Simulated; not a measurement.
# AlP (F-43m): thermal expansion under pressure, part 2 of 2

Wanted: expansion, heat capacity and stiffness of AlP along isobars.

DFT RPBE, scalar-relativistic, plane waves, PAW.

So far, principal linear expansion coefficients at 298 K (× 1e-6/K): step 7 (phonons on strained cells, pressure 2 GPa) 3.27.

The database entry behind the starting cell differs from later determinations by our own check (0.1 to 0.3 % short, probably kX units), so it need not match the best structure at ambient conditions.

**9. Phonons on strained cells, pressure 10 GPa**

File input.yaml:

```yaml
crystal:
  lattice:
    - [0.0, 2.6789380105, 2.6789380105]
    - [2.6789380105, 0.0, 2.6789380105]
    - [2.6789380105, 2.6789380105, 0.0]
  atoms:
    - { symbol: Al, position: [0.0, 0.0, 0.0] }
    - { symbol: P, position: [0.25, 0.25, 0.25] }
kpoints:
  mp_grid: { grid: [8, 8, 8] }
hamiltonian:
  xc: rpbe
scf:
  occupations: { method: fixed }
output:
  eigenvalues: true
phonons:
  method: dfpt
  qmesh: [4, 4, 4]
  temperatures: { t_max: 800.0, t_step: 50 }
  thermal_expansion: { pressure: 10.0 }
```

Command:

```
dft run input.yaml --threads 4 --pin off --max-ram 8192MiB --backend cpu --events-out ev --progress --plain --runs-dir out
```

Elapsed: 3.2 min, on 4 threads of Arm Neoverse V2, shared host; peak memory 0.8 GiB.

This step gave:

* pressure: 9.977 GPa
* volume expansion coefficient at 298 K: 2.066 1e-6/K
* C_P at 298 K: 19.95 J/mol-atom/K
* entropy at 298 K: 20.53 J/mol-atom/K
* isothermal bulk modulus at 298 K: 114.4 GPa
* Grüneisen parameter at 298 K: 0.1376
* volume at 298 K: 19.28 Å³/atom
* principal linear expansion coefficients at 298 K: 0.6887, 0.6887, 0.6887 1e-6/K

Strained cells of the study; zero-point energy where phonons were solved; the pressures are stresses at a fixed cutoff and can carry an offset from the finite basis. Expansion cells, by row:

```
cell  |a| (Å)  |b| (Å)  |c| (Å)  V (Å³/atom)  E - E_lowest (meV/atom)  pressure, compression positive (GPa)  gap (eV)  zero-point energy (meV/atom)
   1    3.789    3.789    3.789        19.23                    31.33                                 9.972     1.537                             -
   2    3.819    3.819    3.819        19.69                    6.355                                 7.274     1.592                             -
   3    3.759    3.759    3.759        18.77                    63.71                                 12.92     1.481                             -
   4    3.789    3.789    3.789        19.23                    31.36                                 9.976     1.537                         60.12
   5    3.808    3.808    3.808        19.52                    14.88                                 8.258     1.572                         59.32
   6    3.797    3.797    3.797        19.36                    23.31                                 9.162     1.553                         59.75
   7    3.815    3.815    3.815        19.63                     9.08                                 7.598     1.585                            59
   8    3.751    3.751    3.751        18.66                    73.11                                 13.71     1.466                             -
   9     3.77     3.77     3.77        18.94                    50.74                                 11.79     1.502                             -
  10    3.828    3.828    3.828        19.84                        0                                 6.477     1.608                             -
```

Quasi-harmonic; a, b, c are the run's own cell vectors. Expansion, by row:

```
T (K)  a (Å)  b (Å)  c (Å)  alpha (deg)  beta (deg)  gamma (deg)  cell volume (Å³/cell)  alpha_a (1e-6/K)  alpha_b (1e-6/K)  alpha_c (1e-6/K)  alpha_V (1e-6/K)  C_P (J/mol-atom/K)  C_V (J/mol-atom/K)  S (J/mol-atom/K)  B_T (GPa)  B_S (GPa)  Grueneisen  extrapolation  fit error (1e-6/K)
    0  3.793  3.793  3.793           60          60           60                  38.59                 0                 0                 0                 0                   0                   0                 0      116.6      116.6           -              0                   0
   50  3.793  3.793  3.793           60          60           60                  38.59             -1.06             -1.06             -1.06             -3.18               3.182               3.181             1.266      116.5      116.6      -1.353              0                   0
  100  3.793  3.793  3.793           60          60           60                  38.58              -1.7              -1.7              -1.7             -5.09               8.135               8.131             5.049      116.3      116.3      -0.845              0                   0
  150  3.792  3.792  3.792           60          60           60                  38.57             -1.09             -1.09             -1.09             -3.27               12.54               12.54             9.202      115.9      115.9      -0.351              0                0.01
  200  3.792  3.792  3.792           60          60           60                  38.57             -0.33             -0.33             -0.33                -1               15.98               15.98             13.31      115.4      115.4      -0.084              0                   0
  250  3.792  3.792  3.792           60          60           60                  38.57              0.27              0.27              0.27               0.8               18.37               18.37             17.15      114.9      114.9       0.058              0                   0
298.1  3.792  3.792  3.792           60          60           60                  38.57              0.69              0.69              0.69              2.07               19.95               19.95             20.53      114.4      114.4       0.138              0                   0
  300  3.792  3.792  3.792           60          60           60                  38.57               0.7               0.7               0.7              2.11                  20                  20             20.65      114.3      114.4        0.14              0                   0
  350  3.793  3.793  3.793           60          60           60                  38.57              1.02              1.02              1.02              3.05               21.12               21.12             23.82      113.8      113.8       0.191              0                   0
  400  3.793  3.793  3.793           60          60           60                  38.58              1.25              1.25              1.25              3.74               21.92               21.91              26.7      113.2      113.2       0.224              0                   0
  450  3.793  3.793  3.793           60          60           60                  38.59              1.42              1.42              1.42              4.26                22.5               22.49             29.32      112.7      112.7       0.248              0                   0
  500  3.793  3.793  3.793           60          60           60                   38.6              1.56              1.56              1.56              4.67               22.94               22.93             31.71      112.1      112.1       0.265              0                   0
  550  3.794  3.794  3.794           60          60           60                  38.61              1.67              1.67              1.67                 5               23.27               23.25             33.91      111.5      111.6       0.279              0                0.01
  600  3.794  3.794  3.794           60          60           60                  38.62              1.76              1.76              1.76              5.27               23.53               23.51             35.95      110.9        111       0.289              0                0.01
  650  3.794  3.794  3.794           60          60           60                  38.63              1.83              1.83              1.83               5.5               23.74               23.71             37.84      110.3      110.5       0.298              0                0.01
  700  3.795  3.795  3.795           60          60           60                  38.64               1.9               1.9               1.9              5.69               23.91               23.88             39.61      109.8      109.9       0.305              0                0.01
  750  3.795  3.795  3.795           60          60           60                  38.65              1.96              1.96              1.96              5.87               24.04               24.01             41.26      109.2      109.4       0.311              0                0.01
  800  3.795  3.795  3.795           60          60           60                  38.66              2.01              2.01              2.01              6.02               24.16               24.12             42.82      108.6      108.8       0.316              0                0.01
```

Table of expansion coefficient by temperature; values in 1e-6/K:

```
temperature (K)  volume  principal 1
              0       0            0
             50   -3.18        -1.06
            100   -5.09         -1.7
            150   -3.27        -1.09
            200      -1        -0.33
            250     0.8         0.27
            298    2.07         0.69
            300    2.11          0.7
            350    3.05         1.02
            400    3.74         1.25
            450    4.26         1.42
            500    4.67         1.56
            550       5         1.67
            600    5.27         1.76
            650     5.5         1.83
            700    5.69          1.9
            750    5.87         1.96
            800    6.02         2.01
```

Changing the pressure (2 → 10 GPa) takes the volume expansion at 298 K from 9.82 to 2.07 × 10⁻⁶/K and B_T from 84.3 to 114 GPa.

**10. Summary of results**

| Property | Result |
| --- | --- |
| settings of these figures | RPBE, 487.2 eV, k 8×8×8, q 4×4×4, 2 GPa |
| volume expansion coefficient at 298 K | 9.818 1e-6/K |
| C_P at 298 K | 20.66 J/mol-atom/K |
| entropy at 298 K | 21.08 J/mol-atom/K |
| isothermal bulk modulus at 298 K | 84.28 GPa |
| Grüneisen parameter at 298 K | 0.5051 |
| volume at 298 K | 20.91 Å³/atom |
| principal linear expansion coefficients at 298 K | 3.273, 3.273, 3.273 1e-6/K |

**Reading.** Near room temperature and at 2 GPa AlP expands by 9.82 × 10⁻⁶/K in volume by RPBE, with C_P = 20.7 J/(mol K) per mole of atoms and B_T = 84.3 GPa. At low temperature the volume shrinks on warming, because modes with negative Grüneisen parameters outweigh the rest; the coefficient turns positive near 110 K. C_P at room temperature is 83 % of the classical 3R an atom, so the stiffest modes are still partly frozen out. Going from 2 to 10 GPa changes the volume expansion at 298 K from 9.82 to 2.07 × 10⁻⁶/K; since α = γC_V/(B V), it follows the bulk modulus (84.3 → 114 GPa) and the Grüneisen parameter (0.51 → 0.14). The interpolation has no quadrupole term, so branches near the zone centre are less sure, since this crystal has sites that are not centres of inversion. The PAW files were made for PBE and are used here under another functional, for which the program regenerates the frozen cores.

[Logs are printed without paths, hosts, clocks, repeated set-up lines and the standing remarks that a program may print on its own settings, such as how far it seeks lower states.]

[Hosts, paths, dates, database ids (printed as entryN), source tags and the programs' standing remarks are cut or masked in the printed files.]

[A step with changed settings may run another functional than the one named; its input shows which.]

[Pressures of single members of a volume series are the stress at the run's cutoff; with an incomplete basis they can lie off −dE/dV of the same runs, and they are not shown converged.]
